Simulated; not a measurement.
## Magnetic state of GdIn3 from several starts

Does GdIn3 prefer parallel or opposed moments?

Calculated with an electronic-structure code; PBE with U = 6 eV on Gd f; plane-wave spin-polarised DFT, collinear, PAW, self-consistent single point; PAW set soft_1.

In doubt: couplings from runs with rigid moments are approximate, which bears on exchange couplings and what follows from them.

### Step 1. The structure

It takes space group Pm-3m (No. 221, cubic). Conventional cell: a = 4.639 Å, b = 4.639 Å, c = 4.639 Å, α = 90.00°, β = 90.00°, γ = 90.00°. Gd has 12 In at 3.28 Å nearest. Nearest to In lie 8 In at 3.28 Å and 4 Gd at 3.28 Å. Farther neighbours are not listed.

### Step 2. Order 1, typed as ferro +

The density is converged from the given moments; the state reached depends on that start.

All moments start parallel, the simplest order.

Input file input.yaml:

```yaml
crystal:
  lattice:
    - [4.63934027, 0.0, 0.0]
    - [0.0, 4.63934027, 0.0]
    - [0.0, 0.0, 4.63934027]
  atoms:
    - { symbol: Gd, position: [0.0, 0.0, 0.0], spin: 7.0 }
    - { symbol: In, position: [0.5, 0.0, 0.5] }
    - { symbol: In, position: [0.0, 0.5, 0.5] }
    - { symbol: In, position: [0.5, 0.5, 0.0] }
magnetization:
  spin_polarized: true
kpoints:
  mp_grid: { grid: [8, 8, 8] }
hamiltonian:
  xc: pbe
  hubbard:
    sites: [{ species: Gd, l: f, u_eff: 6.0 }]
    projectors: ortho-atomic
  pseudopotentials: { kind: paw, paw: { folder: soft_1 } }
scf:
  occupations: { method: fermi_dirac, width: 0.05 }
  lower_state_search: "off"
checkpoint:
  write: ground.run
  compress: false
  write_wavefunctions: false
  write_every: 100000
```

Run with:

```bash
$ dft run input.yaml --threads 4 --pin off --max-ram 8192MiB --backend cpu --events-out ev --progress --plain --runs-dir out
```

Numbers of over 12 decimals in the logs are rounded to 6 here.

The log of the run:

```text
Engine: dft, aarch64-unknown-linux-gnu
Pseudopotentials: kind: paw
Pseudopotential: Gd, paw, valence charge 18, recommended cutoff 420 eV (normal), soft_1/Gd.paw
Pseudopotential: In, paw, valence charge 13, recommended cutoff 420 eV (normal), soft_1/In.paw
Functional definition: PBE
  parameter kappa = 0.804
  parameter beta = 0.066725
  exchange = pbe_x(kappa = kappa, mu = beta*pi^2/3)
  correlation = pbe_c(beta = beta)
Crystal: 4 atoms, lattice volume = 99.855 Å³
Basis set: ecut = 420 eV, 1935 PW (Γ)
Bands: 39, of which v1, the nominal top of the filled ones, is band 29 counted from 1 (28 counted from 0)
Symmetry: 48 space group operations
Space group: Pm-3m (ITA 221), of the structure as read, at distance tolerance 4.6e-5 Å
Magnetic group: BNS 221.92 (UNI 1594), of the structure as read, at distance tolerance 4.6e-5 Å
k-points: 35 of 512
Non-local potential: Gd, projectors of the file, l = 0: 3, l = 1: 2, l = 2: 2, l = 3: 3
Non-local potential: In, projectors of the file, l = 0: 2, l = 1: 2, l = 2: 2, l = 3: 1
PAW form: soft (Blöchl's): semilocal exchange-correlation on the pseudo side does not see the compensation charge
PAW one-centre angular grid: Gd, 590 points (default); XC on 64 Gauss nodes
PAW one-centre angular grid: In, 590 points (default); XC on 64 Gauss nodes
Initial density: superposition of atomic densities (chi_scale 0.1, normalization cell, long waves kept (reshape's long-wave potential 0.00 eV rms))
Starting moments: Σ|m| = 7 μB on 1 of 4 sites
Initial wavefunctions: pseudopotential atomic-orbital guess
Functional: x = pbe(κ = 0.804, μ = 0.219515), c = pbe(β = 0.066725)
SCF iter   1: F=—  HF=-26125.929609 eV  |F-HF|=—  |Δ(HF+E_count)|=         —  Δρ=1.69e-1 (↑1.32e-1 ↓1.69e-1)  dr2=3.01e0  dr2_m=2.04e1  M=7.478 μB ∫|m|=7.778 μB  β_m=1.00  ethr=3.10e-3  ⟨swp⟩=7.0  Hψ=11129  notcnv=0  defer=1
preconditioner: auto → Kerker (q_TF=auto, 2.485 Å⁻¹)  [metal: Δε(μ)=0.009 eV  Ē_g=13.692 eV  σ=0.050 eV  W_gap=0.05  n_scr=26 (ndim 8)  ℏωp=27.6 eV  f_vac=0.000  D(μ)=1.35/eV (n_scr^D=6)]
spin=Collinear: Kerker preconditioning applied to the charge; magnetization (m = ρ↑ − ρ↓) channel mixes plain (no charge-response kernel on spin).
SCF iter   2: F=—  HF=-26122.514824 eV  |F-HF|=—  |Δ(HF+E_count)|=    3.41e0  Δρ=2.53e-2 (↑1.21e-2 ↓2.53e-2)  dr2=1.58e0  dr2_m=1.03e-1  M=7.298 μB ∫|m|=7.556 μB  β_m=0.30  ethr=3.10e-3  ⟨swp⟩=2.2  Hψ=5918  notcnv=0  defer=123
SCF iter   3: F=—  HF=-26125.570044 eV  |F-HF|=—  |Δ(HF+E_count)|=    3.06e0  Δρ=1.33e-2 (↑1.33e-2 ↓1.22e-2)  dr2=1.30e-1  dr2_m=1.24e-1  M=7.250 μB ∫|m|=7.471 μB  β_m=0.30  ethr=2.78e-3  ⟨swp⟩=2.6  Hψ=5472  notcnv=0  defer=140
SCF iter   4: F=—  HF=-26126.814593 eV  |F-HF|=—  |Δ(HF+E_count)|=    1.24e0  Δρ=9.46e-3 (↑9.46e-3 ↓7.41e-3)  dr2=2.91e-2  dr2_m=5.92e-2  M=7.225 μB ∫|m|=7.427 μB  β_m=0.30  ethr=2.29e-4  ⟨swp⟩=3.5  Hψ=6001  notcnv=0  defer=142
SCF iter   5: F=—  HF=-26127.408279 eV  |F-HF|=—  |Δ(HF+E_count)|=   5.94e-1  Δρ=6.37e-3 (↑6.37e-3 ↓4.50e-3)  dr2=6.12e-3  dr2_m=2.60e-2  M=7.210 μB ∫|m|=7.402 μB  β_m=0.30  ethr=5.10e-5  ⟨swp⟩=2.6  Hψ=5765  notcnv=0  defer=141
SCF iter   6: F=—  HF=-26127.702684 eV  |F-HF|=—  |Δ(HF+E_count)|=   2.94e-1  Δρ=4.63e-3 (↑4.63e-3 ↓3.05e-3)  dr2=2.57e-3  dr2_m=1.30e-2  M=7.203 μB ∫|m|=7.388 μB  β_m=0.30  ethr=1.07e-5  ⟨swp⟩=2.1  Hψ=5065  notcnv=0  defer=139
SCF iter   7: F=—  HF=-26127.849198 eV  |F-HF|=—  |Δ(HF+E_count)|=   1.47e-1  Δρ=2.84e-3 (↑1.83e-3 ↓2.84e-3)  dr2=6.76e-4  dr2_m=4.91e-3  M=7.196 μB ∫|m|=7.375 μB  β_m=0.30  ethr=4.51e-6  ⟨swp⟩=2.6  Hψ=5551  notcnv=0  defer=137
SCF iter   8: F=—  HF=-26127.922889 eV  |F-HF|=—  |Δ(HF+E_count)|=   7.37e-2  Δρ=1.79e-3 (↑1.77e-3 ↓1.79e-3)  dr2=1.18e-4  dr2_m=2.88e-3  M=7.190 μB ∫|m|=7.364 μB  β_m=0.30  ethr=1.19e-6  ⟨swp⟩=2.0  Hψ=4651  notcnv=0  defer=134
SCF iter   9: F=—  HF=-26127.959700 eV  |F-HF|=—  |Δ(HF+E_count)|=   3.68e-2  Δρ=1.36e-3 (↑8.94e-4 ↓1.36e-3)  dr2=3.37e-4  dr2_m=1.11e-3  M=7.186 μB ∫|m|=7.355 μB  β_m=0.30  ethr=2.08e-7  ⟨swp⟩=2.9  Hψ=5344  notcnv=0  defer=134
SCF iter  10: F=—  HF=-26127.977772 eV  |F-HF|=—  |Δ(HF+E_count)|=   1.81e-2  Δρ=8.75e-4 (↑8.02e-4 ↓8.75e-4)  dr2=1.49e-5  dr2_m=6.41e-4  M=7.183 μB ∫|m|=7.350 μB  β_m=0.30  ethr=2.08e-7  ⟨swp⟩=2.1  Hψ=4624  notcnv=0  defer=134
Mixer restart at iter 10: flushing history
spin-set hold released at iteration 10 (site moments contracting): the magnetisation degrees of freedom join the quasi-Newton model from the next iteration; the mixer history was flushed
SCF iter  11: F=—  HF=-26127.986962 eV  |F-HF|=—  |Δ(HF+E_count)|=   9.19e-3  Δρ=5.94e-4 (↑5.81e-4 ↓5.94e-4)  dr2=5.05e-6  dr2_m=3.15e-4  M=7.180 μB ∫|m|=7.345 μB  β_m=0.65  ethr=2.61e-8  ⟨swp⟩=3.0  Hψ=5348  notcnv=0  defer=135
SCF iter  12: F=—  HF=-26127.996254 eV  |F-HF|=—  |Δ(HF+E_count)|=   9.29e-3  Δρ=1.71e-4 (↑1.71e-4 ↓6.90e-5)  dr2=1.83e-5  dr2_m=1.27e-5  M=7.172 μB ∫|m|=7.329 μB  β_m=0.64  ethr=8.86e-9  ⟨swp⟩=3.3  Hψ=7160  notcnv=0  defer=135
SCF iter  13: F=—  HF=-26127.996253 eV  |F-HF|=—  |Δ(HF+E_count)|=   1.02e-6  Δρ=4.54e-5 (↑4.54e-5 ↓4.05e-5)  dr2=7.22e-7  dr2_m=1.61e-6  M=7.171 μB ∫|m|=7.328 μB  β_m=0.66  ethr=8.86e-9  ⟨swp⟩=2.1  Hψ=4662  notcnv=0  defer=135
SCF iter  14: F=—  HF=-26127.996256 eV  |F-HF|=—  |Δ(HF+E_count)|=   3.56e-6  Δρ=2.92e-5 (↑2.92e-5 ↓1.74e-5)  dr2=7.59e-7  dr2_m=4.52e-7  M=7.171 μB ∫|m|=7.327 μB  β_m=0.74  ethr=1.27e-9  ⟨swp⟩=2.0  Hψ=4626  notcnv=0  defer=135
SCF iter  15: F=—  HF=-26127.996257 eV  |F-HF|=—  |Δ(HF+E_count)|=   1.10e-6  Δρ=1.07e-5 (↑1.07e-5 ↓7.21e-6)  dr2=1.17e-7  dr2_m=6.56e-8  M=7.170 μB ∫|m|=7.326 μB  β_m=0.87  ethr=1.27e-9  ⟨swp⟩=2.0  Hψ=4609  notcnv=0  defer=135
SCF iter  16: F=-26127.996257 eV  HF=-26127.996257 eV  |F-HF|=2.72e-9  |Δ(HF+E_count)|=   2.25e-7  Δρ=1.73e-6 (↑1.73e-6 ↓1.36e-6)  dr2=3.10e-9  dr2_m=1.89e-9  M=7.170 μB ∫|m|=7.326 μB  ethr=1.75e-10  ⟨swp⟩=3.0  Hψ=6947  notcnv=0
SCF 1 converged in 16 iterations: F = -26127.996257 eV  dr2 = 3.10e-9
  greatest PAW one-centre occupation: 0.997 electrons in one spin orbital (limit 2), on the Gd atom at site 0 (counted from 0), in its partial waves of l = 0
SCF converged after 16 iterations
Magnetization: 7.1699 μB (32.0849 up, 24.9151 down)
Absolute magnetization: 7.3255 μB (∫|ρ↑−ρ↓|, with the PAW one-centre terms)
Spin contamination: 0.0237 ħ² per cell (⟨S²⟩ above its minimum at these occupations)
Per-site moments (μB) at R_I (Å): [(7.136862, 1.353210), (-0.014204, 1.353210), (-0.014204, 1.353210), (-0.014204, 1.353210)]
Free energy (F): -26127.996257 eV
Harris-Foulkes:  -26127.996257 eV  (|F-HF|=2.72e-9)
Internal energy: -26127.983055 eV  (E = F + TS)
E sigma→0 (E₀):  -26127.989656 eV
Entropy (-TS):   -0.013202 eV (-3.301 meV/atom)
Fermi energy:    12.424634 eV
--- Per-component energies (eV) ---
  E_band       = -45.886782
  E_kinetic    = 1014.039481
  E_local      = -4957.482796  (includes V_loc(G=0)·N_el)
  E_nonlocal   = 1424.347746
  E_hartree    = 2014.465714
  E_xc         = -648.876334
  E_vxc        = -490.105882  (∫ρ·V_xc dr)
  E_hubbard    = 0.076111  (on-site DFT+U / exact-exchange correction)
  E_vhub       = -20.881535  (the Hubbard potential's part of the band-sum identity)
  E_paw        = -19129.559118  (= ΣΔE_a)
  E_vpaw       = -1044.737136  (= ΣTr[D̂ρ^β])
  E_aug_tail   = 0.000458  (compensation charges beyond the density's cutoff)
  E_ewald      = -5844.994317
  E_smearing   = -0.013202  (= −TS)
  E_closure    = -0.000000  (closes the sum)
  Σ components = -26127.996257   (vs F -26127.996257, Δ=0.00e0)
Occupation matrices written to <dir>
```

Wall time 6.4 s (4 threads of Arm Neoverse V1, shared host); peak memory 0.55 GiB.

In the SCF lines HF is the Harris–Foulkes energy and dr2 the Hartree energy of the density residual, in eV; the loop may stop once dr2 is under the threshold and the program's other checks hold. Hψ counts applications of the Hamiltonian.

Site moment by atom:

```tsv
atom	site moment (μB)
Gd1	7.14
In2	-0.01
In3	-0.01
In4	-0.01
```

The run ends ferromagnetic, with moments up to 7.14 μB.

### Step 3. Order 2, typed as antiferro q=(1/2,1/2,1/2) +−

Wavevectors q are in fractions of the reciprocal vectors of the first cell as typed.

Now an order with opposed moments, at the same cutoff and smearing.

This order needs a doubled cell of 8 atoms.

input.yaml, the sections that differ from step 2:

```yaml
crystal:
  lattice:
    - [9.27868054, 0.0, 0.0]
    - [4.63934027, 4.63934027, 0.0]
    - [4.63934027, 0.0, 4.63934027]
  atoms:
    - { symbol: Gd, position: [0.0, 0.0, 0.0], spin: 7.0 }
    - { symbol: Gd, position: [0.5, 0.0, 0.0], spin: -7.0 }
    - { symbol: In, position: [0.0, 0.0, 0.5] }
    - { symbol: In, position: [0.5, 0.0, 0.5] }
    - { symbol: In, position: [0.5, 0.5, 0.5] }
    - { symbol: In, position: [0.0, 0.5, 0.5] }
    - { symbol: In, position: [0.0, 0.5, 0.0] }
    - { symbol: In, position: [0.5, 0.5, 0.0] }
kpoints:
  mp_grid: { grid: [4, 8, 8] }
# magnetization, hamiltonian, scf, checkpoint: as in step 2
```

The log of the run:

```text
[...]
Crystal: 8 atoms, lattice volume = 199.709 Å³
Basis set: ecut = 420 eV, 3839 PW (Γ)
Bands: 77, of which v1, the nominal top of the filled ones, is band 57 counted from 1 (56 counted from 0)
[... 1 set-up line as in the run before ...]
[...]
k-points: 19 of 256
[...]
Starting moments: Σ|m| = 14 μB on 2 of 8 sites
Starting magnetic order: antiferromagnet; a translation exchanges its spin sublattices: spin-degenerate at every k-point
[...]
SCF iter   1: F=—  HF=-52252.009417 eV  |F-HF|=—  |Δ(HF+E_count)|=         —  Δρ=1.52e-1 (↑1.52e-1 ↓1.52e-1)  dr2=6.21e0  dr2_m=4.09e1  M=0.000 μB ∫|m|=15.783 μB  β_m=1.00  ethr=3.10e-3  ⟨swp⟩=6.5  Hψ=5536  notcnv=0  defer=13
[...]
SCF iter  16: F=-52256.005136 eV  HF=-52256.005136 eV  |F-HF|=1.25e-8  |Δ(HF+E_count)|=   9.65e-7  Δρ=1.90e-6 (↑1.90e-6 ↓1.90e-6)  dr2=6.90e-9  dr2_m=5.78e-9  M=0.000 μB ∫|m|=14.707 μB  ethr=8.77e-11  ⟨swp⟩=4.0  Hψ=4477  notcnv=0
SCF 1 converged in 16 iterations: F = -52256.005136 eV  dr2 = 6.90e-9
[...]
SCF converged after 16 iterations
Magnetization: 0.0000 μB (57.0000 up, 57.0000 down)
Absolute magnetization: 14.7124 μB (∫|ρ↑−ρ↓|, with the PAW one-centre terms)
[...]
Per-site moments (μB) at R_I (Å): [(7.155535, 1.353210), (-7.155535, 1.353210), (6.306481760285204e-16, 1.353210), (-6.306481760285204e-16, 1.353210), (-8.647900305429946e-16, 1.353210), (8.647900305429946e-16, 1.353210), (1.0964031439580154e-15, 1.353210), (-1.0964031439580154e-15, 1.353210)]
Free energy (F): -52256.005136 eV
[...]
Internal energy: -52255.981443 eV  (E = F + TS)
E sigma→0 (E₀):  -52255.993290 eV
Entropy (-TS):   -0.023693 eV (-2.962 meV/atom)
Fermi energy:    12.415025 eV
[...]
Occupation matrices written to <dir>
```

Wall time 8.4 s (4 threads); peak memory 0.98 GiB; 32 s of CPU time.

Site moment by atom:

```tsv
atom	site moment (μB)
Gd1	7.16
Gd2	-7.16
In3	0.00
In4	0.00
In5	0.00
In6	0.00
In7	0.00
In8	0.00
```

The run ends antiferromagnetic, with moments up to 7.16 μB, 1.58 meV an atom below the first run in free energy.

### Step 4. Start 3: antiferro q=(0,0,1/2) +−

The density is converged from the given moments; the state reached depends on that start.

The cell is doubled to 8 atoms to hold this order.

This run holds the same structure in another cell (a 9.279 → 4.639 Å, b 6.561 → 4.639 Å, c 6.561 → 9.279 Å, α 60.0 → 90.0°, β 45.0 → 90.0°, γ 45.0 → 90.0°).

input.yaml, the sections that differ from step 3:

```yaml
crystal:
  lattice:
    - [4.63934027, 0.0, 0.0]
    - [0.0, 4.63934027, 0.0]
    - [0.0, 0.0, 9.27868054]
  atoms:
    - { symbol: Gd, position: [0.0, 0.0, 0.0], spin: 7.0 }
    - { symbol: Gd, position: [0.0, 0.0, 0.5], spin: -7.0 }
    - { symbol: In, position: [0.5, 0.0, 0.25] }
    - { symbol: In, position: [0.5, 0.0, 0.75] }
    - { symbol: In, position: [0.0, 0.5, 0.25] }
    - { symbol: In, position: [0.0, 0.5, 0.75] }
    - { symbol: In, position: [0.5, 0.5, 0.0] }
    - { symbol: In, position: [0.5, 0.5, 0.5] }
kpoints:
  mp_grid: { grid: [8, 8, 4] }
# magnetization, hamiltonian, scf, checkpoint: as in step 3
```

The log of the run:

```text
[...]
Crystal: 8 atoms, lattice volume = 199.709 Å³
Basis set: ecut = 420 eV, 3871 PW (Γ)
Bands: 77, of which v1, the nominal top of the filled ones, is band 57 counted from 1 (56 counted from 0)
Symmetry: 16 space group operations
[...]
k-points: 45 of 256
[...]
Starting moments: Σ|m| = 14 μB on 2 of 8 sites
[...]
Free energy (F): -52256.018997 eV
[...]
Internal energy: -52255.996170 eV  (E = F + TS)
E sigma→0 (E₀):  -52256.007584 eV
Entropy (-TS):   -0.022828 eV (-2.853 meV/atom)
Fermi energy:    12.406794 eV
[...]
Occupation matrices written to <dir>
[key lines of the parts left out:]
SCF converged after 15 iterations
Magnetization: 0.0000 μB (57.0000 up, 57.0000 down)
```

Run time: 15 s. Hardware: 4 threads; peak memory 1.4 GiB; 61 s of CPU time.

Site moment by atom:

```tsv
atom	site moment (μB)
Gd1	7.17
Gd2	-7.17
In3	0.00
In4	0.00
In5	0.00
In6	0.00
In7	0.00
In8	0.00
```

The run ends antiferromagnetic, with moments up to 7.17 μB, 3.31 meV an atom below the first run in free energy.

### Step 5. Start 4: antiferro q=(0,1/2,1/2) +−

The cell is doubled to 8 atoms to hold this order.

This run holds the same structure in another cell (b 4.639 → 9.279 Å, c 9.279 → 6.561 Å, α 90.0 → 45.0°).

input.yaml, the sections that differ from step 4:

```yaml
crystal:
  lattice:
    - [4.63934027, 0.0, 0.0]
    - [0.0, 9.27868054, 0.0]
    - [0.0, 4.63934027, 4.63934027]
  atoms:
    - { symbol: Gd, position: [0.0, 0.0, 0.0], spin: 7.0 }
    - { symbol: Gd, position: [0.0, 0.5, 0.0], spin: -7.0 }
    - { symbol: In, position: [0.5, 0.75, 0.5] }
    - { symbol: In, position: [0.5, 0.25, 0.5] }
    - { symbol: In, position: [0.0, 0.0, 0.5] }
    - { symbol: In, position: [0.0, 0.5, 0.5] }
    - { symbol: In, position: [0.5, 0.25, 0.0] }
    - { symbol: In, position: [0.5, 0.75, 0.0] }
kpoints:
  mp_grid: { grid: [8, 4, 8] }
# magnetization, hamiltonian, scf, checkpoint: as in step 4
```

The log of the run:

```text
[...]
Crystal: 8 atoms, lattice volume = 199.709 Å³
Basis set: ecut = 420 eV, 3891 PW (Γ)
Bands: 77, of which v1, the nominal top of the filled ones, is band 57 counted from 1 (56 counted from 0)
[... 1 set-up line as in the run before ...]
[...]
k-points: 45 of 256
[...]
Starting moments: Σ|m| = 14 μB on 2 of 8 sites
[...]
Free energy (F): -52256.032714 eV
[...]
Internal energy: -52256.011706 eV  (E = F + TS)
E sigma→0 (E₀):  -52256.022210 eV
Entropy (-TS):   -0.021008 eV (-2.626 meV/atom)
Fermi energy:    12.416930 eV
[...]
Occupation matrices written to <dir>
[key lines of the parts left out:]
SCF converged after 15 iterations
Magnetization: 0.0000 μB (57.0000 up, 57.0000 down)
```

It took 19 s on 4 threads; peak memory 1.4 GiB.

The run ends antiferromagnetic, with moments up to 7.20 μB, 5.02 meV an atom below the first run in free energy.

### Step 6. The states side by side

Lowest of the starts tried; no proof of the ground state. Ranking, by row:

```tsv
typed order	final state	order kept	energy over the lowest (meV an atom)	energy (meV a magnetic atom)	largest moment (μB)	net moment (μB a cell)	atoms
antiferro q=(0,1/2,1/2) +-	antiferromagnetic	yes	0	0	7.2	0	8
antiferro q=(0,0,1/2) +-	antiferromagnetic	yes	1.715	6.858	7.175	0	8
antiferro q=(1/2,1/2,1/2) +-	antiferromagnetic	yes	3.447	13.79	7.156	0	8
ferro +	ferromagnetic	yes	5.025	20.1	7.137	7.17	4
```

### Step 7. Do the couplings give these energies?

Couplings from a run on the lowest state (rigid moments), the nearest shells, then any above a tenth of the largest J:

```tsv
pair	distance (Å)	mean J (meV)	range within the shell (meV)
Gd–Gd	4.64	-0.649	0.11
Gd–Gd	6.56	-0.595	0.011
Gd–Gd	8.04	0.166	0
Gd–Gd	9.28	0.0134	0
```

With E = −Σ J e·e over ordered pairs, summed pair by pair out to 10.37 Å, the orders cost (meV a magnetic atom):

```tsv
typed order	self-consistent	from the couplings
antiferro q=(0,1/2,1/2) +-	0.0	0.0
antiferro q=(0,0,1/2) +-	6.9	4.9
antiferro q=(1/2,1/2,1/2) +-	13.8	10.3
ferro +	20.1	14.1
```

### Step 8. Outcome

```json
{
  "lowest state found": "antiferromagnetic (typed antiferro q=(0,1/2,1/2) +−)",
  "largest site moment in that state": "7.20 μB",
  "net moment a cell in that state": "0 μB",
  "next state": "antiferromagnetic, 6.86 meV a magnetic atom higher"
}
```

In words: Of the runs that finished, the antiferromagnetic state from the start «antiferro q=(0,1/2,1/2) +−» lies lowest, with moments up to 7.20 μB, 6.9 meV a magnetic atom below the next, another antiferromagnetic state. The moments on Gd change by no more than 1 % between the orders, so they keep their size. The couplings rank the orders as the self-consistent runs do; the largest miss is 6.00 meV, on an order at 20.1 meV.

To bear in mind: Only free energies at a smearing of 0.05 eV are compared; with states at the Fermi level the differences shift at zero width. Only 4 distinct collinear end states were compared; further patterns, canted and longer-period orders are not in the ranking. The cell is a computed entry of a database, at its computed volume; whether it is the phase that this substance takes at low temperature was not checked, so the results belong to this structure alone. The program's own search for lower states was off in the run that this rests on. The 4f shell is half filled, so it carries no orbital moment to first order.

[Logs and program files are shortened in this print: banners, set-up blocks, solver, clock and traceback lines can be left out without a mark of their own.]

[Logs are printed without paths, hosts, clocks, repeated set-up lines and the standing remarks that a program may print on its own settings, such as how far it seeks lower states.]

[Hosts, paths, dates, database ids (printed as entryN), source tags and the programs' standing remarks are cut or masked in the printed files.]

[Where a cell is said to come from a database of computed structures, the database is the Materials Project.]
